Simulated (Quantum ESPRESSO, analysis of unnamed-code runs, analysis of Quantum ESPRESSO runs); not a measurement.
# Ga-H pair in Si: local vibrational mode against experiment (Quantum ESPRESSO), part 2 of 2

How near does this set-up come to the measured local vibrational mode? Subject: Ga-H pair in Si. Set-up: PBE, JTH 2.0 PBE, 32-site cell, PBE lattice, k: the single point 1/4 1/4 1/4. The model is a cell of 32 host atoms with Ga put on another atom's site and H put in between. The frequencies come from force constants among the defect atom and its neighbours, with the masses of the isotopes named. Other potentials or another program check that the number doesn't hang on one set of files.

Quantum ESPRESSO 7.5; PBE, JTH 2.0 PBE, 32-site cell, PBE lattice, k: the single point 1/4 1/4 1/4.

So far. Step 2 (Relaxation, charge 0): Neighbours of the added atoms: H33: Si23 1.50, Ga11 1.74, Si8 3.02 Å.

### 3. Atom Si7 moved by 0.015 A along x

Force constants come from the forces after small displacements. One such run is shown.

This step: Quantum ESPRESSO plane-wave DFT, PBE, JTH 2.0 PBE potentials; single point of a defect supercell.

File pw.in:

```
&CONTROL
  calculation = 'scf'
  prefix = 'pwscf'
  outdir = './tmp'
  pseudo_dir = './pseudo'
  tprnfor = .true.
  disk_io = 'low'
/
&SYSTEM
  ibrav = 0
  nat = 33
  ntyp = 3
  ecutwfc = 40
  ecutrho = 240
  nbnd = 73
  occupations = 'smearing'
  smearing = 'fd'
  degauss = 0.00073499
  nosym = .true.
/
&ELECTRONS
  conv_thr = 1d-10
  electron_maxstep = 100
  mixing_beta = 0.5
/
ATOMIC_SPECIES
Si    28.0850 Si.GGA_PBE-JTH.UPF
Ga    69.7230 Ga.GGA_PBE-JTH.UPF
H      1.0080 H.GGA_PBE-JTH.UPF
CELL_PARAMETERS angstrom
  -5.4694086371    5.4694086371    5.4694086371
   5.4694086371   -5.4694086371    5.4694086371
   5.4694086371    5.4694086371   -5.4694086371
ATOMIC_POSITIONS crystal
Si     0.0002332473    0.0001852301    0.4999533624
Si    -0.0096087058    0.2435593160    0.2436713672
[... 4 atom lines left out ...]
Si     0.2466071639    0.5013853609    0.7577991225
Si     0.2465219097    0.7563336309    0.5001422445
[... 2 atom lines left out ...]
Ga     0.5550451612    0.4998051975    0.4997495917
Si     0.5007827295    0.7508550294    0.2485461131
Si     0.7522459665    0.0023777539    0.7514654283
[... 2 atom lines left out ...]
Si     0.7522173337    0.7513647318    0.0023848407
[... 6 atom lines left out ...]
Si     0.2124906071    0.5000134780    0.5000981330
[... 2 atom lines left out ...]
Si     0.5017654661    0.2377330774    0.5000083644
Si     0.5018914460    0.4998697123    0.2376200374
[... 4 atom lines left out ...]
Si     0.7638507147    0.7620350115    0.7620584927
H      0.3719646738    0.5017255312    0.5009608913
K_POINTS crystal
1
0.25 0.25 0.25 1.0
```

Started as:

```sh
> OMP_NUM_THREADS=1 pw.x -in pw.in > pw.out
```

Log:

```text
[banner, memory and clock lines left out]
          URL

     file Si.GGA_PBE-JTH.UPF: wavefunction(s)  0S 0P renormalized
     file Ga.GGA_PBE-JTH.UPF: wavefunction(s)  0S 4P 0P 3D 0D renormalized
     file H.GGA_PBE-JTH.UPF: wavefunction(s)  1S 0S 0P renormalized

     G-vector sticks info

     bravais-lattice index     =            0
     lattice parameter (alat)  =      17.9019  a.u.
     unit-cell volume          =    4416.4947 (a.u.)^3
     number of atoms/cell      =           33
     number of atomic types    =            3
     number of electrons       =       138.00
     number of Kohn-Sham states=           73
     kinetic-energy cutoff     =      40.0000  Ry
     charge density cutoff     =     240.0000  Ry
     scf convergence threshold =      1.0E-10
     mixing beta               =       0.5000
     number of iterations used =            8  plain     mixing
     Exchange-correlation= SLA PW PBX PBC
                           (   1   4   3   4   0   0   0)

     celldm(1)=  17.901930  celldm(2)=   0.000000  celldm(3)=   0.000000
     celldm(4)=   0.000000  celldm(5)=   0.000000  celldm(6)=   0.000000

     crystal axes: (cart. coord. in units of alat)
               a(1) = (  -0.577350   0.577350   0.577350 )
               a(2) = (   0.577350  -0.577350   0.577350 )
               a(3) = (   0.577350   0.577350  -0.577350 )

     reciprocal axes: (cart. coord. in units 2 pi/alat)
               b(1) = ( -0.000000  0.866025  0.866025 )
               b(2) = (  0.866025 -0.000000  0.866025 )
               b(3) = (  0.866025  0.866025  0.000000 )

     PseudoPot. # 1 for Si read from file:
     Si.GGA_PBE-JTH.UPF
     Pseudo is Projector augmented-wave + core cor, Zval =  4.0
     Generated using ATOMPAW code
     Shape of augmentation charge: BESSEL
     Using radial grid of  988 points,  4 beta functions with:
                l(1) =   0
                l(2) =   0
                l(3) =   1
                l(4) =   1
     Q(r) pseudized with 0 coefficients

     PseudoPot. # 2 for Ga read from file:
     Ga.GGA_PBE-JTH.UPF
     Pseudo is Projector augmented-wave + core cor, Zval = 13.0
     Generated using ATOMPAW code
     Shape of augmentation charge: BESSEL
     Using radial grid of 1052 points,  6 beta functions with:
                l(1) =   0
                l(2) =   0
                l(3) =   1
                l(4) =   1
                l(5) =   2
                l(6) =   2
     Q(r) pseudized with 0 coefficients

     PseudoPot. # 3 for H  read from file:
     H.GGA_PBE-JTH.UPF
     Pseudo is Projector augmented-wave + core cor, Zval =  1.0
     Generated using ATOMPAW code
     Shape of augmentation charge: SINC**2
     Using radial grid of  777 points,  3 beta functions with:
                l(1) =   0
                l(2) =   0
                l(3) =   1
     Q(r) pseudized with 0 coefficients

     atomic species   valence    mass     pseudopotential
     Si                4.00    28.08500     Si( 1.00)
     Ga               13.00    69.72300     Ga( 1.00)
     H                 1.00     1.00800     H ( 1.00)

     No symmetry found

   Cartesian axes

     site n.     atom                  positions (alat units)
         1        Si     tau(   1) = (   0.2886205   0.2886759  -0.2884066  )
         2        Si     tau(   2) = (   0.2868504  -0.0054829  -0.0056123  )
         3        Si     tau(   3) = (   0.2885892  -0.2883468   0.2886558  )
         4        Si     tau(   4) = (   0.8678794   0.0037177   0.0036083  )
         5        Si     tau(   5) = (  -0.0019845   0.2895866  -0.0010595  )
         6        Si     tau(   6) = (  -0.0019603  -0.0008975   0.2893578  )
         7        Si     tau(   7) = (   0.5846118   0.2904193  -0.0056618  )
         8        Si     tau(   8) = (   0.5830972  -0.0055827   0.2902417  )
         9        Si     tau(   9) = (  -0.2889324   0.2887754   0.2887273  )
        10        Si     tau(  10) = (   0.2879658   0.5792040  -0.0010075  )
        11        Ga     tau(  11) = (   0.2566378   0.3204234   0.3204876  )
[...]
28        Si     tau(  28) = (   0.1447627  -0.1446134   0.7233504  )
        29        Si     tau(  29) = (  -0.1466907   0.7240162   0.1442297  )
        30        Si     tau(  30) = (  -0.1437080   0.4306280   0.4304761  )
        31        Si     tau(  31) = (  -0.1467240   0.1443109   0.7240285  )
        32        Si     tau(  32) = (   0.4389264   0.4410230   0.4409959  )
        33        H      tau(  33) = (   0.3641474   0.2143124   0.2151954  )

     number of k points=     1  Fermi-Dirac smearing, width (Ry)=  0.0007
                       cart. coord. in units 2pi/alat
        k(    1) = (   0.4330127   0.4330127   0.4330127), wk =   2.0000000

     Dense  grid:   276983 G-vectors     FFT dimensions: (  90,  90,  90)

     Smooth grid:   150661 G-vectors     FFT dimensions: (  75,  75,  75)

     Check: negative core charge=   -0.000003

     Initial potential from superposition of free atoms

     starting charge     137.9797, renormalised to     138.0000

     negative rho (up, down):  1.827E-01 0.000E+00
     Starting wfcs are  271 randomized atomic wfcs
     Checking if some PAW data can be deallocated...

     Self-consistent Calculation

[...]
ethr =  6.20E-06,  avg # of iterations = 20.0

     negative rho (up, down):  1.797E-01 0.000E+00

     total energy              =   -1727.36570082 Ry
     estimated scf accuracy    <       0.00275809 Ry

     iteration #  5     ecut=    40.00 Ry     beta= 0.50
     Davidson diagonalization with overlap
     c_bands:  2 eigenvalues not converged
     ethr =  2.00E-06,  avg # of iterations = 20.0

     negative rho (up, down):  1.794E-01 0.000E+00

     total energy              =   -1727.36626158 Ry
     estimated scf accuracy    <       0.00039201 Ry

     iteration #  6     ecut=    40.00 Ry     beta= 0.50
     Davidson diagonalization with overlap
     c_bands:  1 eigenvalues not converged
     ethr =  2.84E-07,  avg # of iterations = 20.0

     negative rho (up, down):  1.792E-01 0.000E+00

     total energy              =   -1727.36637809 Ry
     estimated scf accuracy    <       0.00003252 Ry

     iteration #  7     ecut=    40.00 Ry     beta= 0.50
     Davidson diagonalization with overlap
     ethr =  2.36E-08,  avg # of iterations =  9.0

     negative rho (up, down):  1.791E-01 0.000E+00

     total energy              =   -1727.36646218 Ry
     estimated scf accuracy    <       0.00000945 Ry

     iteration #  8     ecut=    40.00 Ry     beta= 0.50
     Davidson diagonalization with overlap
     ethr =  6.85E-09,  avg # of iterations =  2.0

     negative rho (up, down):  1.790E-01 0.000E+00

     total energy              =   -1727.36646317 Ry
     estimated scf accuracy    <       0.00000173 Ry

     iteration #  9     ecut=    40.00 Ry     beta= 0.50
     Davidson diagonalization with overlap
     ethr =  1.25E-09,  avg # of iterations =  5.0

     negative rho (up, down):  1.790E-01 0.000E+00

     total energy              =   -1727.36646356 Ry
     estimated scf accuracy    <       0.00000025 Ry

     iteration # 10     ecut=    40.00 Ry     beta= 0.50
     Davidson diagonalization with overlap
     ethr =  1.78E-10,  avg # of iterations =  9.0

     negative rho (up, down):  1.790E-01 0.000E+00

     total energy              =   -1727.36646414 Ry
     estimated scf accuracy    <       0.00000004 Ry

     iteration # 11     ecut=    40.00 Ry     beta= 0.50
     Davidson diagonalization with overlap
     ethr =  3.05E-11,  avg # of iterations =  2.0

     negative rho (up, down):  1.790E-01 0.000E+00

     total energy              =   -1727.36646414 Ry
     estimated scf accuracy    <          7.8E-09 Ry

     iteration # 12     ecut=    40.00 Ry     beta= 0.50
     Davidson diagonalization with overlap
     ethr =  5.66E-12,  avg # of iterations =  6.0

     negative rho (up, down):  1.790E-01 0.000E+00

     total energy              =   -1727.36646415 Ry
     estimated scf accuracy    <          2.1E-09 Ry

     iteration # 13     ecut=    40.00 Ry     beta= 0.50
     Davidson diagonalization with overlap
     ethr =  1.53E-12,  avg # of iterations =  6.0

     negative rho (up, down):  1.790E-01 0.000E+00

     total energy              =   -1727.36646415 Ry
     estimated scf accuracy    <          1.0E-10 Ry

     iteration # 14     ecut=    40.00 Ry     beta= 0.50
     Davidson diagonalization with overlap
     ethr =  1.00E-13,  avg # of iterations = 16.0

     negative rho (up, down):  1.790E-01 0.000E+00

     total energy              =   -1727.36646415 Ry
     estimated scf accuracy    <          1.4E-10 Ry

     iteration # 15     ecut=    40.00 Ry     beta= 0.50
     Davidson diagonalization with overlap
     ethr =  1.00E-13,  avg # of iterations =  2.0

     negative rho (up, down):  1.790E-01 0.000E+00

     End of self-consistent calculation

          k = 0.4330 0.4330 0.4330 ( 18876 PWs)   bands (ev):

    -8.4265  -8.2845  -8.2844  -8.2004  -8.2002  -5.0164  -4.9282  -4.9247
    -4.7974  -3.3054  -3.0978  -3.0899  -3.0516  -3.0483  -3.0412  -3.0393
    -3.0377  -3.0337  -2.9371  -2.9353  -2.6242  -0.5016  -0.2503  -0.2456
    -0.2436  -0.2204  -0.2172  -0.2017  -0.1987  -0.1956   0.0002   0.0024
     0.0190   1.9725   2.2633   2.2660   2.2702   2.3438   2.5754   2.5780
     2.6093   2.6491   2.6733   2.6757   2.7038   2.7057   2.7518   2.9607
     2.9636   3.7510   3.8720   3.8762   3.9222   3.9362   3.9375   3.9429
     4.0106   4.0138   4.0480   4.3507   4.3535   5.2807   5.3372   5.3424
     5.3736   5.3758   5.3911   5.7250   5.7266   7.3643   7.5678   7.6094
     7.6137

     the Fermi energy is     6.6987 ev

!    total energy              =   -1727.36646415 Ry
     total all-electron energy =     -1727.366464 Ry
     estimated scf accuracy    <          1.3E-11 Ry
     smearing contrib. (-TS)   =       0.00000000 Ry
     internal energy E=F+TS    =   -1727.36646415 Ry

     The total energy is F=E-TS. E is the sum of the following terms:
     one-electron contribution =     -75.06899056 Ry
     hartree contribution      =      93.64398543 Ry
     xc contribution           =    -162.47332979 Ry
     ewald contribution        =    -320.27557211 Ry
     one-center paw contrib.   =   -1263.19255711 Ry

     convergence has been achieved in  15 iterations

     negative rho (up, down):  1.790E-01 0.000E+00

     Forces acting on atoms (cartesian axes, Ry/au):

     atom    1 type  1   force =     0.00026948   -0.00024539    0.00003993
     atom    2 type  1   force =     0.00004029    0.00004312   -0.00013564
     atom    3 type  1   force =     0.00023050   -0.00003787   -0.00007356
     atom    4 type  1   force =    -0.00003335    0.00003975    0.00023501
     atom    5 type  1   force =    -0.00020597   -0.00021630    0.00007284
     atom    6 type  1   force =    -0.00032503    0.00005645   -0.00013340
     atom    7 type  1   force =    -0.00747049    0.00015461   -0.00014511
     atom    8 type  1   force =    -0.00006275   -0.00031822    0.00019098
     atom    9 type  1   force =     0.00012039    0.00000939    0.00014053
     atom   10 type  1   force =     0.00017857    0.00003596    0.00004096
[...]
atom   29 type  1   force =     0.00000532    0.00010880    0.00023880
     atom   30 type  1   force =    -0.00019326   -0.00003860    0.00004507
     atom   31 type  1   force =     0.00000273    0.00035389   -0.00020418
     atom   32 type  1   force =    -0.00004669   -0.00012139   -0.00019025
     atom   33 type  3   force =     0.00021669    0.00004193   -0.00023742

     Total force =     0.009104     Total SCF correction =     0.000006
```

At this level the gap is 1.64 eV on the k-mesh of the self-consistent run, which can miss the band edges.

### 4. Local vibrational modes

Analysis of the runs above: force constants by central differences of Quantum ESPRESSO plane-wave DFT, PBE, JTH 2.0 PBE potentials forces among the atoms nearest to a defect, the others at rest.

The modes with the largest weight on the probed atoms (the light atom of a pair), for the masses of each isotope. Modes of the displaced atoms (local only where they lie over the host's phonons):

```csv
isotopes,mode (cm⁻¹),share of the defect atoms
H,2244,0.982
H,175.2,0.651
H,128,0.55
D,1602,0.964
D,136,0.647
D,101.1,0.783
```

### 5. Results

```
distance from the defect atom to its nearest neighbour : 1.503 Å
Si-H stretch, 1H                                       : 2244 cm⁻¹
```

What this shows: Si-H stretch, 1H: computed 2244 cm⁻¹, measured 2171 cm⁻¹; 73 cm⁻¹ (3 %) above the measurement. The computed value is harmonic, while the measured line is the anharmonic fundamental, which for X–H stretches usually lies a few per cent lower. Only the named neighbours move, so modes near the host's band are approximate.

[Logs are printed without paths, hosts, clocks, repeated set-up lines and the standing remarks that a program may print on its own settings, such as how far it seeks lower states.]

[Hosts, paths, dates, database ids (printed as entryN), source tags and the programs' standing remarks are cut or masked in the printed files.]

[For some hosts the program warned that the k-mesh of the response run may be too coarse for force constants and the static dielectric constant; such warnings are not shown here.]
